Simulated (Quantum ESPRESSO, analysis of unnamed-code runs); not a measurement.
# MgF2 (P4_2/mnm), nudged elastic band: V_F hop (2.8 Å) (q = +1) (Quantum ESPRESSO), part 3 of 3

Aim: the barrier of one jump in MgF2 (P4_2/mnm) at charge +1: V_F hop (2.8 Å). The model is a cell of 72 host atoms with 1 F taken out; F is the atom that moves.

Quantum ESPRESSO 7.5; Quantum ESPRESSO plane-wave DFT, PBEsol, GBRV 1.5 PBEsol potentials; nudged elastic band between two relaxed defect structures at fixed charge in a uniform background.

So far: The starting structure; Relaxation of the start point, charge +1; Relaxation of the end point, charge +1.

## 4. Nudged elastic band, charge +1

3 movable images are laid between the ends by interpolation. Each image feels the true force across the path and a spring force along it. The highest image is set to climb to the top of the path.

This step: Quantum ESPRESSO plane-wave DFT, PBEsol, GBRV 1.5 PBEsol potentials; nudged elastic band between two relaxed defect structures at fixed charge in a uniform background.

Input file neb.in:

```
BEGIN
BEGIN_PATH_INPUT
&PATH
  restart_mode = 'from_scratch'
  string_method = 'neb'
  nstep_path = 45
  ds = 1.5
  opt_scheme = 'broyden'
  num_of_images = 5
  k_max = 0.3
  k_min = 0.2
  CI_scheme = 'auto'
  path_thr = 0.06
/
END_PATH_INPUT
BEGIN_ENGINE_INPUT
&CONTROL
  prefix = 'pwscf'
  outdir = './tmp'
  pseudo_dir = './pseudo'
  disk_io = 'low'
/
&SYSTEM
  ibrav = 0
  nat = 71
  ntyp = 2
  ecutwfc = 36
  ecutrho = 288
  nbnd = 288
  occupations = 'fixed'
  tot_charge = 1
  nosym = .true.
/
&ELECTRONS
  conv_thr = 7d-08
  electron_maxstep = 100
  mixing_beta = 0.5
/
ATOMIC_SPECIES
Mg    24.3050 mg_pbesol_v1.4.uspp.F.UPF
F     18.9984 f_pbesol_v1.4.uspp.F.UPF
CELL_PARAMETERS angstrom
   9.1949209707    0.0000000000    0.0000000000
   0.0000000000    9.1949209707    0.0000000000
   0.0000000000    0.0000000000    9.1306547926
BEGIN_POSITIONS
FIRST_IMAGE
ATOMIC_POSITIONS crystal
Mg     0.2486546802    0.2504588984    0.1665517362
Mg     0.0044877983   -0.0046288412    0.0001267452
F      0.3478462555    0.3497431339    0.0001351792
F      0.4000557003    0.0984240782    0.1685054866
F      0.1523012249    0.1500284717    0.0000511756
F      0.0988537711    0.4029111664    0.1676020566
Mg     0.2485692838    0.2493003649    0.5001007011
Mg    -0.0054572260    0.0053154405    0.3319194811
F      0.3485747514    0.3557948221    0.3368390826
F      0.3996766605    0.0976099213    0.5002158688
F      0.1511061025    0.1529525770    0.3331388152
F      0.0960811570    0.3993187489    0.5001448195
Mg     0.2486804832    0.2505360910    0.8336112404
Mg    -0.0054896028    0.0053593980    0.6683644706
F      0.3484262577    0.3560287575    0.6632752339
F      0.4001361229    0.0984973037    0.8316938179
F      0.1510859953    0.1530093525    0.6670871987
F      0.0988827065    0.4029897901    0.8326663050
Mg     0.2518196769    0.7482724151    0.1677270777
Mg    -0.0003501875    0.5009919027    0.0001737152
F      0.3493875224    0.8463576745    0.0002042982
F      0.4039682676    0.5960868622    0.1702230542
F      0.1536754602    0.6507246522    0.0001883210
F      0.1004076161    0.8994612773    0.1719269945
Mg     0.2319855690    0.7681264208    0.5001800186
Mg    -0.0001052016    0.4993316665    0.3337313476
F      0.3532655949    0.8400606890    0.3406363217
F      0.1601489102    0.6465789991    0.3406416613
F      0.0887076478    0.9111688373    0.5001495658
Mg     0.2517115837    0.7482909029    0.8325937264
Mg    -0.0001323491    0.4994004649    0.6665542747
F      0.3534022264    0.8398351008    0.6597608109
F      0.4038057215    0.5960679647    0.8300948732
F      0.1599714789    0.6467726092    0.6597659126
F      0.1004392289    0.8995725404    0.8283553628
Mg     0.7538991399    0.2462164830    0.1639976271
Mg     0.4991123004    0.0003742441    0.0000996242
F      0.8530319160    0.3463555568    0.0000547693
F      0.9029436204    0.0972257604    0.1642168690
F      0.6539394974    0.1467345325    0.0001485602
F      0.6034449792    0.3963495799    0.1553234469
Mg     0.7468117148    0.2531932556    0.5001076341
Mg     0.5007062138    0.0001204836    0.3336709803
F      0.8424345719    0.3526644151    0.3332089471
F      0.8967773488    0.1032510955    0.5000960496
F      0.6474811262    0.1574645682    0.3331511619
F      0.5883193163    0.4115293782    0.5002714944
Mg     0.7537926122    0.2461733114    0.8362555235
Mg     0.5007508995    0.0000960771    0.6665568927
F      0.8423710353    0.3526548417    0.6671086768
F      0.9028456613    0.0971792284    0.8360830077
F      0.6475990687    0.1573299768    0.6670711557
F      0.6032751245    0.3962740959    0.8449455971
Mg     0.7492399619    0.7510560452    0.1666021646
Mg     0.4978188964    0.5019925871    0.0001438134
F      0.8497767016    0.8476042738    0.0002049561
F      0.9015143193    0.5998882028    0.1685524910
F      0.6501087153    0.6519080072    0.0001179909
F      0.5968490430    0.9009133712    0.1676392967
Mg     0.7506590779    0.7513592463    0.5001508444
Mg     0.5137418262    0.4860524757    0.3172929233
F      0.8468019274    0.8488196293    0.3331461272
F      0.9024736079    0.6003621918    0.5001067936
F      0.6440663400    0.6512161777    0.3370093929
F      0.6006366038    0.9037544160    0.5000822721
Mg     0.7492685688    0.7510731213    0.8337167267
Mg     0.5136067241    0.4862479749    0.6830690818
F      0.8468017885    0.8488826334    0.6671498926
F      0.9015090866    0.5999696216    0.8318107594
F      0.6440467044    0.6512222613    0.6633559221
F      0.5969626871    0.9009572844    0.8327039532
INTERMEDIATE_IMAGE
ATOMIC_POSITIONS crystal
Mg     0.2501598081    0.2516568580    0.1665912720
Mg     0.0043921968   -0.0023602242    0.0008192507
[... 69 atom lines left out ...]
INTERMEDIATE_IMAGE
ATOMIC_POSITIONS crystal
Mg     0.2516396430    0.2528215313    0.1666304799
Mg     0.0043062869   -0.0001432645    0.0014958143
[... 69 atom lines left out ...]
INTERMEDIATE_IMAGE
ATOMIC_POSITIONS crystal
Mg     0.2531026879    0.2539828270    0.1666701660
Mg     0.0042373261    0.0020719846    0.0021703993
[... 69 atom lines left out ...]
LAST_IMAGE
ATOMIC_POSITIONS crystal
Mg     0.2546157735    0.2551946883    0.1667133145
Mg     0.0041409183    0.0043525127    0.0028689876
[... 12 atom lines left out ...]
F      0.3385423580    0.3397007136    0.6666274783
[... 9 atom lines left out ...]
Mg     0.2503207408    0.7513543715    0.5003912778
[... 6 atom lines left out ...]
F      0.3463718965    0.8513712572    0.6668345573
F      0.4106190411    0.6039217290    0.8264921621
[... 13 atom lines left out ...]
F      0.6034367377    0.4103889031    0.5069816558
[... 5 atom lines left out ...]
F      0.6032160960    0.4102209645    0.8262763992
[... 6 atom lines left out ...]
Mg     0.7635757490    0.7647159415    0.4838017348
Mg     0.5020366910    0.5022146200    0.3342341458
[... 2 atom lines left out ...]
F      0.6542892159    0.6544618382    0.3367049447
F      0.5986894936    0.8951684802    0.5034964378
[... 1 atom line left out ...]
Mg     0.4821205110    0.4824970886    0.6666842639
[... 2 atom lines left out ...]
F      0.4107828957    0.6042607713    0.5073395510
F      0.5988127943    0.8950489447    0.8300059910
END_POSITIONS
K_POINTS gamma
END_ENGINE_INPUT
END
```

Launch:

```bash
OMP_NUM_THREADS=1 mpirun -n 4 neb.x -ni 2 -inp neb.in > neb.out
```

The program printed:

```text
[shortened: banners, details of potentials and solvers, and blank lines are left out]
[banner, memory and clock lines left out]
     path-images division:  nimage    =       2
     initial path length           =  5.1941 bohr
     initial inter-image distance  =  1.2985 bohr
     string_method                 =    neb
     restart_mode                  =    from_scratch
     opt_scheme                    =    broyden
     num_of_images                 =    5
     nstep_path                    =    45
     CI_scheme                     =    auto
     first_last_opt                =    F
     use_freezing                  =    F
     ds                            =    1.5000 a.u.
     k_max                         =    0.3000 a.u.
     k_min                         =    0.2000 a.u.
     path_thr                      =    0.0600 eV / A
     ------------------------------ iteration   1 ------------------------------
     activation energy (->) =   1.502597 eV
     activation energy (<-) =   1.502388 eV
     image        energy (eV)        error (eV/A)        frozen
         1     -72031.1221961            0.027935            T
         2     -72030.3071376            2.398569            F
         3     -72029.6195993            3.786308            F
         4     -72030.2978645            2.781169            F
         5     -72031.1219873            0.023125            T
     climbing image =  3
     path length          =  5.194 bohr
     inter-image distance =  1.299 bohr
     ------------------------------ iteration   2 ------------------------------
     activation energy (->) =   1.109063 eV
     activation energy (<-) =   1.108854 eV
     image        energy (eV)        error (eV/A)        frozen
         1     -72031.1221961            0.027935            T
         2     -72030.4861639            0.910537            F
         3     -72030.0131333            0.807971            F
         4     -72030.4608568            1.107687            F
         5     -72031.1219873            0.023125            T
     climbing image =  3
     path length          =  5.249 bohr
[...]
------------------------------ iteration   3 ------------------------------
     activation energy (->) =   0.984460 eV
     activation energy (<-) =   0.984252 eV
     image        energy (eV)        error (eV/A)        frozen
         1     -72031.1221961            0.027935            T
         2     -72030.5461830            0.495241            F
         3     -72030.1377358            0.534825            F
         4     -72030.5171283            0.494554            F
         5     -72031.1219873            0.023125            T
     climbing image =  3
     path length          =  5.280 bohr
[...]
------------------------------ iteration   4 ------------------------------
     activation energy (->) =   0.871670 eV
     activation energy (<-) =   0.871462 eV
     image        energy (eV)        error (eV/A)        frozen
         1     -72031.1221961            0.027935            T
         2     -72030.6054270            0.256669            F
         3     -72030.2505258            0.337166            F
         4     -72030.5740327            0.327244            F
         5     -72031.1219873            0.023125            T
     climbing image =  3
     path length          =  5.367 bohr
[...]
------------------------------ iteration   5 ------------------------------
     activation energy (->) =   0.834474 eV
     activation energy (<-) =   0.834265 eV
     image        energy (eV)        error (eV/A)        frozen
         1     -72031.1221961            0.027935            T
         2     -72030.6301295            0.196380            F
         3     -72030.2877221            0.275371            F
         4     -72030.6055010            0.216174            F
         5     -72031.1219873            0.023125            T
     climbing image =  3
     path length          =  5.404 bohr
[...]
------------------------------ iteration   6 ------------------------------
     activation energy (->) =   0.777903 eV
     activation energy (<-) =   0.777694 eV
     image        energy (eV)        error (eV/A)        frozen
         1     -72031.1221961            0.027935            T
         2     -72030.6606269            0.117053            F
         3     -72030.3442930            0.214288            F
         4     -72030.6533162            0.112510            F
         5     -72031.1219873            0.023125            T
     climbing image =  3
     path length          =  5.491 bohr
[...]
------------------------------ iteration   7 ------------------------------
     activation energy (->) =   0.743662 eV
     activation energy (<-) =   0.743453 eV
     image        energy (eV)        error (eV/A)        frozen
         1     -72031.1221961            0.027935            T
         2     -72030.6662424            0.167406            F
         3     -72030.3785346            0.144886            F
         4     -72030.6793064            0.090144            F
         5     -72031.1219873            0.023125            T
     climbing image =  3
     path length          =  5.618 bohr
[...]
------------------------------ iteration   8 ------------------------------
     activation energy (->) =   0.739175 eV
     activation energy (<-) =   0.738967 eV
     image        energy (eV)        error (eV/A)        frozen
         1     -72031.1221961            0.027935            T
         2     -72030.6671567            0.094527            F
         3     -72030.3830207            0.137539            F
         4     -72030.6813246            0.076821            F
         5     -72031.1219873            0.023125            T
     climbing image =  3
     path length          =  5.613 bohr
[...]
------------------------------ iteration   9 ------------------------------
     activation energy (->) =   0.720203 eV
     activation energy (<-) =   0.719994 eV
     image        energy (eV)        error (eV/A)        frozen
         1     -72031.1221961            0.027935            T
         2     -72030.6631837            0.088252            F
         3     -72030.4019931            0.076825            F
         4     -72030.6952741            0.096692            F
         5     -72031.1219873            0.023125            T
     climbing image =  3
     path length          =  5.673 bohr
[...]
------------------------------ iteration  10 ------------------------------
     activation energy (->) =   0.716698 eV
     activation energy (<-) =   0.716489 eV
     image        energy (eV)        error (eV/A)        frozen
         1     -72031.1221961            0.027935            T
         2     -72030.6637703            0.060624            F
         3     -72030.4054981            0.058708            F
         4     -72030.7009499            0.064962            F
         5     -72031.1219873            0.023125            T
     climbing image =  3
     path length          =  5.694 bohr
[...]
------------------------------ iteration  11 ------------------------------
     activation energy (->) =   0.712714 eV
     activation energy (<-) =   0.712506 eV
     image        energy (eV)        error (eV/A)        frozen
         1     -72031.1221961            0.027935            T
         2     -72030.6645495            0.034337            F
         3     -72030.4094818            0.046759            F
         4     -72030.7078264            0.036579            F
         5     -72031.1219873            0.023125            T
     climbing image =  3
     path length          =  5.717 bohr
     inter-image distance =  1.429 bohr
     neb: convergence achieved in  11 iterations
```

Images along the path:

| image | path (Å) | energy (eV) | F70: x, y, z (Å) |
| --- | --- | --- | --- |
| 0 | 0.000 | 0.0000 | 5.922, 5.988, 6.057 |
| 1 | 0.862 | 0.4576 | 5.361, 6.034, 5.550 |
| 2 | 1.575 | 0.7127 | 4.868, 5.960, 5.116 |
| 3 | 2.228 | 0.4144 | 4.354, 5.829, 4.871 |
| 4 | 3.025 | 0.0002 | 3.777, 5.556, 4.632 |

This step gave:

```
barrier forward  : 0.7127 eV
barrier backward : 0.7125 eV
end less start   : 2.09e-4 eV
hop length       : 2.611 Å
```

The band met its tolerance of 0.06 eV/Å after 11 iterations, with image 2 on top (the start counts as 0). F70, which moves farthest between the ends, has 3 Mg at 1.94 to 2.05 Å nearest at the start and 1 Mg at 1.89 Å at the top.

## 5. Summary of results

```yaml
barrier_forward: 0.71 eV
barrier_backward: 0.71 eV
end_less_start: 0.00 eV
hop_length: 2.61 Å
band_iterations_as_the_log_counts_them: 11
```

**Reading.** The top of the band lies 0.71 eV above the start and 0.71 eV above the end. With an assumed prefactor of 1e13 per second it gives one hop a second along this one path at about 280 K; whether such hops link up through the crystal wasn't checked. The order of the top as a saddle was not checked for all atoms, so a bent path could be lower. No image-charge correction is applied; it largely cancels along a path if the charge stays localised alike. Keep in mind: sampling at the zone centre alone can move energies of charged and open-shell states by tenths of an eV or more in cells of this size. The cutoff of 36 Ry is under the 40 Ry advised for these potentials.

[Logs are printed without paths, hosts, clocks, repeated set-up lines and the standing remarks that a program may print on its own settings, such as how far it seeks lower states.]

[Hosts, paths, dates, database ids (printed as entryN), source tags and the programs' standing remarks are cut or masked in the printed files.]
